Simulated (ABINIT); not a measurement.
# PbI2 (P-3m1): a self-consistent loop beyond G0W0, cycle by cycle, part 2 of 3

Aim: iterate the self-energy on PbI2 (P-3m1) and follow the gap from cycle to cycle.

ABINIT 10.8.3; PBE and many-body steps on it, plane waves. Known limits of the many-body steps: not at the basis limit; no spin-orbit coupling; coarse k mesh.

So far. Step 5 (evGW0, cycle 1): Against G0W0 in ABINIT (3×3×2 mesh, 152 bands, screening to 106.1 eV, Godby-Needs plasmon pole), the gap moves by +0.173 eV. This first cycle still uses the starting levels; it takes the full correction, at all points of the mesh, and its linearised value is 3.007 eV. Step 6 (evGW0, cycle 2): Against the cycle before, the gap moves by −0.071 eV.

**7. evGW0, cycle 3**

Level of this step: evGW0 on PBE, plane waves, norm-conserving pseudopotentials (ABINIT).

Contents of run.abi:

```
acell 3*1.0 Angstrom
rprim 
  4.554999999978 0.000000000005 0.000000000000
  -2.277499999993 3.944745714217 0.000000000000
  0.000000000000 0.000000000000 6.977000000000
ntypat 2
znucl 82 53
natom 3
typat 1 2 2
xred 
  0.000000000000 0.000000000000 0.000000000000
  0.333333333333 0.666666666667 0.265000000000
  0.666666666667 0.333333333333 0.735000000000
pp_dirpath "pseudos"
pseudos "Pb.upf, I.upf"
ecut 34
ngkpt 3 3 2
nshiftk 1
shiftk 0 0 0
kptopt 1
chksymbreak 0
istwfk *1
occopt 1
irdwfk 1
optdriver 4
nband 152
gwcalctyp 10
ecutsigx 34
symsigma 1
nkptgw 6
kptgw 
  0.0000000000 0.0000000000 0.0000000000
  0.3333333333 0.0000000000 0.0000000000
  0.3333333333 0.3333333333 0.0000000000
  0.0000000000 0.0000000000 0.5000000000
  0.3333333333 0.0000000000 0.5000000000
  0.3333333333 0.3333333333 0.5000000000
bdgw 
  30 40
  30 40
  30 40
  30 40
  30 40
  30 40
ecuteps 3.9
irdscr 1
ppmodel 1
irdqps 1
indata_prefix "in"
outdata_prefix "out"
tmpdata_prefix "tmp"
```

Command:

```bash
$ OMP_NUM_THREADS=1 mpirun -n 8 abinit run.abi > log
```

Output:

```text
.Version 10.8.3 of ABINIT. v10.8.2 released Aug 2026.

 Symmetries : space group P-3 m 1 (#164); Bravais hP (primitive hexag.)
[... echo of the input left out ...]
== DATASET  1 ==================================================================
-   mpi_nproc: 8, omp_nthreads: 1 (-1 if OMP is not activated)

--- !DatasetInfo
iteration_state: {dtset: 1, }
dimensions: {natom: 3, nkpt: 6, mband: 152, nsppol: 1, nspinor: 1, nspden: 1, mpw: 8051, }
cutoff_energies: {ecut:  34.0, pawecutdg:  -1.0, }
[...]
.  kptgw no:  4; Maximum DeltaE = (  -0.002  -0.000) for band index:  2
.  kptgw no:  5; Maximum DeltaE = (  -0.008   0.001) for band index:  9
.  kptgw no:  6; Maximum DeltaE = (  -0.002   0.000) for band index:  3

== END DATASET(S) ==============================================================
================================================================================

 -outvars: echo values of variables after computation  --------
           etotal      0.0000000000E+00
            nband         152
             nkpt           6
          spgroup         164
 [... the other variables as echoed above ...]

 Calculation completed.
```

The job ended after 56 s (8 MPI ranks of Intel Xeon at 2.60GHz (Ice Lake), shared host; peak memory 3 GiB; 7.4 min of CPU time).

Numbers from this step:

| Item | Value |
| --- | --- |
| quasiparticle gap on the mesh | 3.115 eV |
| gap of the density functional on the mesh | 2.234 eV |
| k of the valence top | 0, 0, 0.5 |
| k of the conduction bottom | 0, 0, 0.5 |
| least direct quasiparticle gap on the computed points | 3.115 eV |

Against the cycle before, the gap moves by +0.006 eV.

**8. Screening, 3×3×2 mesh, 152 bands, screening to 106.1 eV**

This step: RPA screening on PBE, plane waves, norm-conserving pseudopotentials.

Contents of run.abi:

```
acell 3*1.0 Angstrom
rprim 
  4.554999999978 0.000000000005 0.000000000000
  -2.277499999993 3.944745714217 0.000000000000
  0.000000000000 0.000000000000 6.977000000000
ntypat 2
znucl 82 53
natom 3
typat 1 2 2
xred 
  0.000000000000 0.000000000000 0.000000000000
  0.333333333333 0.666666666667 0.265000000000
  0.666666666667 0.333333333333 0.735000000000
pp_dirpath "pseudos"
pseudos "Pb.upf, I.upf"
ecut 34
ngkpt 3 3 2
nshiftk 1
shiftk 0 0 0
kptopt 1
chksymbreak 0
istwfk *1
occopt 1
irdwfk 1
optdriver 3
nband 152
ecuteps 3.9
inclvkb 2
awtr 1
symchi 1
gwcalctyp 10
mbpt_sciss 1.100 eV
nqptdm 1
qptdm 
  0 0 0
indata_prefix "in"
outdata_prefix "out"
tmpdata_prefix "tmp"
```

Output:

```text
.Version 10.8.3 of ABINIT. v10.8.2 released Aug 2026.

 Symmetries : space group P-3 m 1 (#164); Bravais hP (primitive hexag.)
[... echo of the input left out ...]
== DATASET  1 ==================================================================
-   mpi_nproc: 8, omp_nthreads: 1 (-1 if OMP is not activated)

--- !DatasetInfo
iteration_state: {dtset: 1, }
dimensions: {natom: 3, nkpt: 6, mband: 152, nsppol: 1, nspinor: 1, nspden: 1, mpw: 8051, }
cutoff_energies: {ecut:  34.0, pawecutdg:  -1.0, }
electrons: {nelect:   7.20000000E+01, charge:   0.00000000E+00, occopt:   1.00000000E+00, tsmear:   1.00000000E-02, }

 SCREENING: Calculation of the susceptibility and dielectric matrices

 Based on a program developped by R.W. Godby, V. Olevano, G. Onida, and L. Reining.
 Incorporated in ABINIT by V. Olevano, G.-M. Rignanese, and M. Torrent.
.Using double precision arithmetic ; gwpc =  8

[... cell and pseudopotentials left out ...]
--------------------------------------------------------------------------------

 ==== K-mesh for the wavefunctions ====
 Number of points in the irreducible wedge :     6
[... list of points left out ...]
 Together with 12 symmetry operations and time-reversal symmetry
 yields    18 points in the full Brillouin Zone.

 ==== Q-mesh for the screening function ====
 Number of points in the irreducible wedge :     6
[... list of points left out ...]
 Together with 12 symmetry operations and time-reversal symmetry
 yields    18 points in the full Brillouin Zone.

 setmesh: FFT mesh size selected  =    25x   25x   45
          total number of points  =        28125

 vcoul_init : cutoff-mode = AUXILIARY_FUNCTION
 q-points for optical limit:   1
     1)      0.000010    0.000020    0.000030

 Dielectric matrix will be calculated only for some
 selected q points provided by the user through the input variables
 nqptdm and qptdm

- screening: taking advantage of time-reversal symmetry
- Maximum band index for partially occupied states nbvw = 36
- Remaining bands to be divided among processors   nbcw = 116
- Number of bands treated by each node ~14

 rdqps: reading QP wavefunctions of the previous step
        looking for file in_QPS
 file not found, 1st iteration initialized with KS eigenelements

 screening : performing a first self-consistency
 update of the energies in W by a scissor operator
 applying a scissor operator of [eV] :   1.100

 Number of electrons calculated from density =   72.0000; Expected =   72.0000
 average of density, n =  0.085106
 r_s =    1.4103
 omega_plasma =   28.1407 [eV]

 calculating chi0 at frequencies [eV] :
  1    0.000000E+00    0.000000E+00
  2    0.000000E+00    2.814074E+01

--------------------------------------------------------------------------------
  q-point number  1        q = ( 0.000000, 0.000000, 0.000000) [r.l.u.]
--------------------------------------------------------------------------------
[... chi0 elements left out ...]
 For q-point:  0.000010 0.000020 0.000030
  dielectric constant =   5.1703
  dielectric constant without local fields =   6.2793

  Average fulfillment of the sum rule on Im[epsilon] for q-point    1 :     60.30  [%]
[... wings left out ...]
== END DATASET(S) ==============================================================
================================================================================

 -outvars: echo values of variables after computation  --------
           etotal      0.0000000000E+00
            nband         152
             nkpt           6
          spgroup         164
 [... the other variables as echoed above ...]

 Calculation completed.
```

Elapsed: 24 s, on 8 MPI ranks; peak memory 2.3 GiB; 3.2 min of CPU time.

This step gave:

| Property | Result |
| --- | --- |
| ε∞ with local fields, on this mesh, along the program's q direction | 5.170 |
| the same without local fields | 6.279 |
| plasma frequency | 28.14 eV |
| plane waves in the screening matrix | 299 |

This screening uses the functional's bands under a rigid shift, the mean opening of the cycle before.

**9. Screening, 3×3×2 mesh, 152 bands, screening to 106.1 eV**

This step: RPA screening on PBE from quasiparticle energies, plane waves, norm-conserving pseudopotentials.

Changes to run.abi since step 8:

```diff
@@ -30,7 +30,11 @@
 symchi 1
+irdqps 1
 gwcalctyp 10
-mbpt_sciss 1.100 eV
-nqptdm 1
+nqptdm 5
 qptdm 
-  0 0 0
+  0.3333333333 0.0000000000 0.0000000000
+  0.3333333333 0.3333333333 0.0000000000
+  0.0000000000 0.0000000000 0.5000000000
+  0.3333333333 0.0000000000 0.5000000000
+  0.3333333333 0.3333333333 0.5000000000
 indata_prefix "in"
```

Contents of mrgscr.stdin:

```
2
merged
q0_SCR
out_SCR
1
```

Command:

```bash
$ OMP_NUM_THREADS=1 mpirun -n 8 abinit run.abi > log; mrgscr < mrgscr.stdin
```

Output:

```text
.Version 10.8.3 of ABINIT. v10.8.2 released Aug 2026.

 Symmetries : space group P-3 m 1 (#164); Bravais hP (primitive hexag.)
[... echo of the input left out ...]
== DATASET  1 ==================================================================
-   mpi_nproc: 8, omp_nthreads: 1 (-1 if OMP is not activated)

--- !DatasetInfo
iteration_state: {dtset: 1, }
dimensions: {natom: 3, nkpt: 6, mband: 152, nsppol: 1, nspinor: 1, nspden: 1, mpw: 8051, }
cutoff_energies: {ecut:  34.0, pawecutdg:  -1.0, }
[...]
q-point number  1        q = ( 0.333333, 0.000000, 0.000000) [r.l.u.]
--------------------------------------------------------------------------------
[... chi0 elements left out ...]
  Average fulfillment of the sum rule on Im[epsilon] for q-point    2 :     65.06  [%]

--------------------------------------------------------------------------------
  q-point number  2        q = ( 0.333333, 0.333333, 0.000000) [r.l.u.]
--------------------------------------------------------------------------------
[... chi0 elements left out ...]
  Average fulfillment of the sum rule on Im[epsilon] for q-point    3 :     62.00  [%]

 [... 3 further q-points ...]
```

Run time: 20 s. Hardware: 8 MPI ranks; peak memory 2 GiB; 2.7 min of CPU time.

This step gave:

- plasma frequency: 28.14 eV
- plane waves in the screening matrix: 299

This screening reads the quasiparticle levels of the cycle before.

**10. evGW, cycle 1**

This step: evGW on PBE, plane waves, norm-conserving pseudopotentials.

Changes to run.abi since step 9:

```diff
@@ -24,12 +24,10 @@
 irdwfk 1
-optdriver 3
+optdriver 4
 nband 152
-ecuteps 3.9
-inclvkb 2
-awtr 1
-symchi 1
-irdqps 1
 gwcalctyp 10
-nqptdm 5
-qptdm 
+ecutsigx 34
+symsigma 1
+nkptgw 6
+kptgw 
+  0.0000000000 0.0000000000 0.0000000000
   0.3333333333 0.0000000000 0.0000000000
@@ -39,2 +37,13 @@
   0.3333333333 0.3333333333 0.5000000000
+bdgw 
+  30 40
+  30 40
+  30 40
+  30 40
+  30 40
+  30 40
+ecuteps 3.9
+irdscr 1
+ppmodel 1
+irdqps 1
 indata_prefix "in"
```

Command:

```bash
$ OMP_NUM_THREADS=1 mpirun -n 8 abinit run.abi > log
```

Output:

```text
.Version 10.8.3 of ABINIT. v10.8.2 released Aug 2026.

 Symmetries : space group P-3 m 1 (#164); Bravais hP (primitive hexag.)
[... echo of the input left out ...]
== DATASET  1 ==================================================================
-   mpi_nproc: 8, omp_nthreads: 1 (-1 if OMP is not activated)

--- !DatasetInfo
iteration_state: {dtset: 1, }
dimensions: {natom: 3, nkpt: 6, mband: 152, nsppol: 1, nspinor: 1, nspden: 1, mpw: 8051, }
cutoff_energies: {ecut:  34.0, pawecutdg:  -1.0, }
[...]
.  kptgw no:  4; Maximum DeltaE = (  -0.102  -0.000) for band index:  1
.  kptgw no:  5; Maximum DeltaE = (  -0.099  -0.000) for band index:  1
.  kptgw no:  6; Maximum DeltaE = (  -0.108   0.000) for band index:  1

== END DATASET(S) ==============================================================
================================================================================

 -outvars: echo values of variables after computation  --------
           etotal      0.0000000000E+00
            nband         152
             nkpt           6
          spgroup         164
 [... the other variables as echoed above ...]

 Calculation completed.
```

It took 58 s on 8 MPI ranks; peak memory 3 GiB.

This step gave:

```yaml
quasiparticle_gap_on_the_mesh: 3.322 eV
gap_of_the_density_functional_on_the_mesh: 2.234 eV
k_of_the_valence_top: 0, 0, 0.5
k_of_the_conduction_bottom: 0, 0, 0.5
least_direct_quasiparticle_gap_on_the_computed_points: 3.322 eV
```

Against G0W0 in ABINIT (3×3×2 mesh, 152 bands, screening to 106.1 eV, Godby-Needs plasmon pole), the gap moves by +0.315 eV.

**11. Screening, 3×3×2 mesh, 152 bands, screening to 106.1 eV**

This step: RPA screening on PBE, plane waves, norm-conserving pseudopotentials.

Contents of run.abi:

```
acell 3*1.0 Angstrom
rprim 
  4.554999999978 0.000000000005 0.000000000000
  -2.277499999993 3.944745714217 0.000000000000
  0.000000000000 0.000000000000 6.977000000000
ntypat 2
znucl 82 53
natom 3
typat 1 2 2
xred 
  0.000000000000 0.000000000000 0.000000000000
  0.333333333333 0.666666666667 0.265000000000
  0.666666666667 0.333333333333 0.735000000000
pp_dirpath "pseudos"
pseudos "Pb.upf, I.upf"
ecut 34
ngkpt 3 3 2
nshiftk 1
shiftk 0 0 0
kptopt 1
chksymbreak 0
istwfk *1
occopt 1
irdwfk 1
optdriver 3
nband 152
ecuteps 3.9
inclvkb 2
awtr 1
symchi 1
gwcalctyp 10
mbpt_sciss 1.318 eV
nqptdm 1
qptdm 
  0 0 0
indata_prefix "in"
outdata_prefix "out"
tmpdata_prefix "tmp"
```

Output:

```text
.Version 10.8.3 of ABINIT. v10.8.2 released Aug 2026.

 Symmetries : space group P-3 m 1 (#164); Bravais hP (primitive hexag.)
[... echo of the input left out ...]
== DATASET  1 ==================================================================
-   mpi_nproc: 8, omp_nthreads: 1 (-1 if OMP is not activated)

--- !DatasetInfo
iteration_state: {dtset: 1, }
dimensions: {natom: 3, nkpt: 6, mband: 152, nsppol: 1, nspinor: 1, nspden: 1, mpw: 8051, }
cutoff_energies: {ecut:  34.0, pawecutdg:  -1.0, }
[...]
[... chi0 elements left out ...]
 For q-point:  0.000010 0.000020 0.000030
  dielectric constant =   5.0312
  dielectric constant without local fields =   6.0888

  Average fulfillment of the sum rule on Im[epsilon] for q-point    1 :     60.71  [%]
[... wings left out ...]
== END DATASET(S) ==============================================================
================================================================================

 -outvars: echo values of variables after computation  --------
           etotal      0.0000000000E+00
            nband         152
             nkpt           6
          spgroup         164
 [... the other variables as echoed above ...]

 Calculation completed.
```

It took 24 s on 8 MPI ranks; peak memory 2.3 GiB.

This step gave:

```yaml
eps_infinity_with_local_fields_on_this_mesh_along_the_program_s_q_direction: 5.031
the_same_without_local_fields: 6.089
plasma_frequency: 28.14 eV
plane_waves_in_the_screening_matrix: 299
```

This screening uses the functional's bands under a rigid shift, the mean opening of the cycle before.

**12. Screening, 3×3×2 mesh, 152 bands, screening to 106.1 eV**

This step: RPA screening on PBE from quasiparticle energies, plane waves, norm-conserving pseudopotentials.

Changes to run.abi since step 11:

```diff
@@ -30,7 +30,11 @@
 symchi 1
+irdqps 1
 gwcalctyp 10
-mbpt_sciss 1.318 eV
-nqptdm 1
+nqptdm 5
 qptdm 
-  0 0 0
+  0.3333333333 0.0000000000 0.0000000000
+  0.3333333333 0.3333333333 0.0000000000
+  0.0000000000 0.0000000000 0.5000000000
+  0.3333333333 0.0000000000 0.5000000000
+  0.3333333333 0.3333333333 0.5000000000
 indata_prefix "in"
```

mrgscr.stdin is that of step 9.

Command:

```bash
$ OMP_NUM_THREADS=1 mpirun -n 8 abinit run.abi > log; mrgscr < mrgscr.stdin
```

Output:

```text
.Version 10.8.3 of ABINIT. v10.8.2 released Aug 2026.

 Symmetries : space group P-3 m 1 (#164); Bravais hP (primitive hexag.)
[... echo of the input left out ...]
== DATASET  1 ==================================================================
-   mpi_nproc: 8, omp_nthreads: 1 (-1 if OMP is not activated)

--- !DatasetInfo
iteration_state: {dtset: 1, }
dimensions: {natom: 3, nkpt: 6, mband: 152, nsppol: 1, nspinor: 1, nspden: 1, mpw: 8051, }
cutoff_energies: {ecut:  34.0, pawecutdg:  -1.0, }
[...]
q-point number  1        q = ( 0.333333, 0.000000, 0.000000) [r.l.u.]
--------------------------------------------------------------------------------
[... chi0 elements left out ...]
  Average fulfillment of the sum rule on Im[epsilon] for q-point    2 :     65.36  [%]

--------------------------------------------------------------------------------
  q-point number  2        q = ( 0.333333, 0.333333, 0.000000) [r.l.u.]
--------------------------------------------------------------------------------
[... chi0 elements left out ...]
  Average fulfillment of the sum rule on Im[epsilon] for q-point    3 :     62.22  [%]

 [... 3 further q-points ...]
```

Elapsed: 19 s, on 8 MPI ranks; peak memory 2 GiB; 2.6 min of CPU time.

This step gave:

```yaml
plasma_frequency: 28.14 eV
plane_waves_in_the_screening_matrix: 299
```

This screening reads the quasiparticle levels of the cycle before.

**13. evGW, cycle 2**

This step: evGW on PBE, plane waves, norm-conserving pseudopotentials.

Changes to run.abi since step 12:

```diff
@@ -24,12 +24,10 @@
 irdwfk 1
-optdriver 3
+optdriver 4
 nband 152
-ecuteps 3.9
-inclvkb 2
-awtr 1
-symchi 1
-irdqps 1
 gwcalctyp 10
-nqptdm 5
-qptdm 
+ecutsigx 34
+symsigma 1
+nkptgw 6
+kptgw 
+  0.0000000000 0.0000000000 0.0000000000
   0.3333333333 0.0000000000 0.0000000000
@@ -39,2 +37,13 @@
   0.3333333333 0.3333333333 0.5000000000
+bdgw 
+  30 40
+  30 40
+  30 40
+  30 40
+  30 40
+  30 40
+ecuteps 3.9
+irdscr 1
+ppmodel 1
+irdqps 1
 indata_prefix "in"
```

Command:

```bash
$ OMP_NUM_THREADS=1 mpirun -n 8 abinit run.abi > log
```

Output:

```text
.Version 10.8.3 of ABINIT. v10.8.2 released Aug 2026.

 Symmetries : space group P-3 m 1 (#164); Bravais hP (primitive hexag.)
[... echo of the input left out ...]
== DATASET  1 ==================================================================
-   mpi_nproc: 8, omp_nthreads: 1 (-1 if OMP is not activated)

--- !DatasetInfo
iteration_state: {dtset: 1, }
dimensions: {natom: 3, nkpt: 6, mband: 152, nsppol: 1, nspinor: 1, nspden: 1, mpw: 8051, }
cutoff_energies: {ecut:  34.0, pawecutdg:  -1.0, }
[...]
.  kptgw no:  4; Maximum DeltaE = (  -0.010   0.000) for band index:  1
.  kptgw no:  5; Maximum DeltaE = (  -0.009   0.000) for band index:  3
.  kptgw no:  6; Maximum DeltaE = (  -0.010   0.000) for band index:  1

== END DATASET(S) ==============================================================
================================================================================

 -outvars: echo values of variables after computation  --------
           etotal      0.0000000000E+00
            nband         152
             nkpt           6
          spgroup         164
 [... the other variables as echoed above ...]

 Calculation completed.
```

Wall time 56 s (8 MPI ranks); peak memory 3 GiB.

This step gave:

```
quasiparticle gap on the mesh                         : 3.342 eV
gap of the density functional on the mesh             : 2.234 eV
k of the valence top                                  : 0, 0, 0.5
k of the conduction bottom                            : 0, 0, 0.5
least direct quasiparticle gap on the computed points : 3.342 eV
```

Against the cycle before, the gap moves by +0.020 eV.

**14. Screening, 3×3×2 mesh, 152 bands, screening to 106.1 eV**

This step: RPA screening on PBE, plane waves, norm-conserving pseudopotentials.

Contents of run.abi:

```
acell 3*1.0 Angstrom
rprim 
  4.554999999978 0.000000000005 0.000000000000
  -2.277499999993 3.944745714217 0.000000000000
  0.000000000000 0.000000000000 6.977000000000
ntypat 2
znucl 82 53
natom 3
typat 1 2 2
xred 
  0.000000000000 0.000000000000 0.000000000000
  0.333333333333 0.666666666667 0.265000000000
  0.666666666667 0.333333333333 0.735000000000
pp_dirpath "pseudos"
pseudos "Pb.upf, I.upf"
ecut 34
ngkpt 3 3 2
nshiftk 1
shiftk 0 0 0
kptopt 1
chksymbreak 0
istwfk *1
occopt 1
irdwfk 1
optdriver 3
nband 152
ecuteps 3.9
inclvkb 2
awtr 1
symchi 1
gwcalctyp 10
mbpt_sciss 1.336 eV
nqptdm 1
qptdm 
  0 0 0
indata_prefix "in"
outdata_prefix "out"
tmpdata_prefix "tmp"
```

Output:

```text
.Version 10.8.3 of ABINIT. v10.8.2 released Aug 2026.

 Symmetries : space group P-3 m 1 (#164); Bravais hP (primitive hexag.)
[... echo of the input left out ...]
== DATASET  1 ==================================================================
-   mpi_nproc: 8, omp_nthreads: 1 (-1 if OMP is not activated)

--- !DatasetInfo
iteration_state: {dtset: 1, }
dimensions: {natom: 3, nkpt: 6, mband: 152, nsppol: 1, nspinor: 1, nspden: 1, mpw: 8051, }
cutoff_energies: {ecut:  34.0, pawecutdg:  -1.0, }
[...]
[... chi0 elements left out ...]
 For q-point:  0.000010 0.000020 0.000030
  dielectric constant =   5.0202
  dielectric constant without local fields =   6.0738

  Average fulfillment of the sum rule on Im[epsilon] for q-point    1 :     60.74  [%]
[... wings left out ...]
== END DATASET(S) ==============================================================
================================================================================

 -outvars: echo values of variables after computation  --------
           etotal      0.0000000000E+00
            nband         152
             nkpt           6
          spgroup         164
 [... the other variables as echoed above ...]

 Calculation completed.
```

Run time: 26 s. Hardware: 8 MPI ranks; peak memory 2.3 GiB.

Numbers from this step:

- ε∞ with local fields, on this mesh, along the program's q direction: 5.020
- the same without local fields: 6.074
- plasma frequency: 28.14 eV
- plane waves in the screening matrix: 299

This screening uses the functional's bands under a rigid shift, the mean opening of the cycle before.

(Continued in part 3 of 3.)

[Paths, hosts, dates, memory and timing lines, banners, echoed tables and standing remarks are left out of the program output.]

[Logs are printed without paths, hosts, clocks, repeated set-up lines and the standing remarks that a program may print on its own settings, such as how far it seeks lower states.]

[Runs of the session that timed out or met a known fault of the program may be left out.]

[Hosts, paths, dates, database ids (printed as entryN), source tags and the programs' standing remarks are cut or masked in the printed files.]

[G0W0 gaps are taken among the corrected bands and points alone; a level outside them can change the order at an edge.]

[Where the unnamed code stands beside ABINIT at settings called matched, ABINIT's density can come from a denser mesh and the files from another edition; pairs whose starting gaps differed by over 0.03 eV were left out, so agreement reads better than it is.]
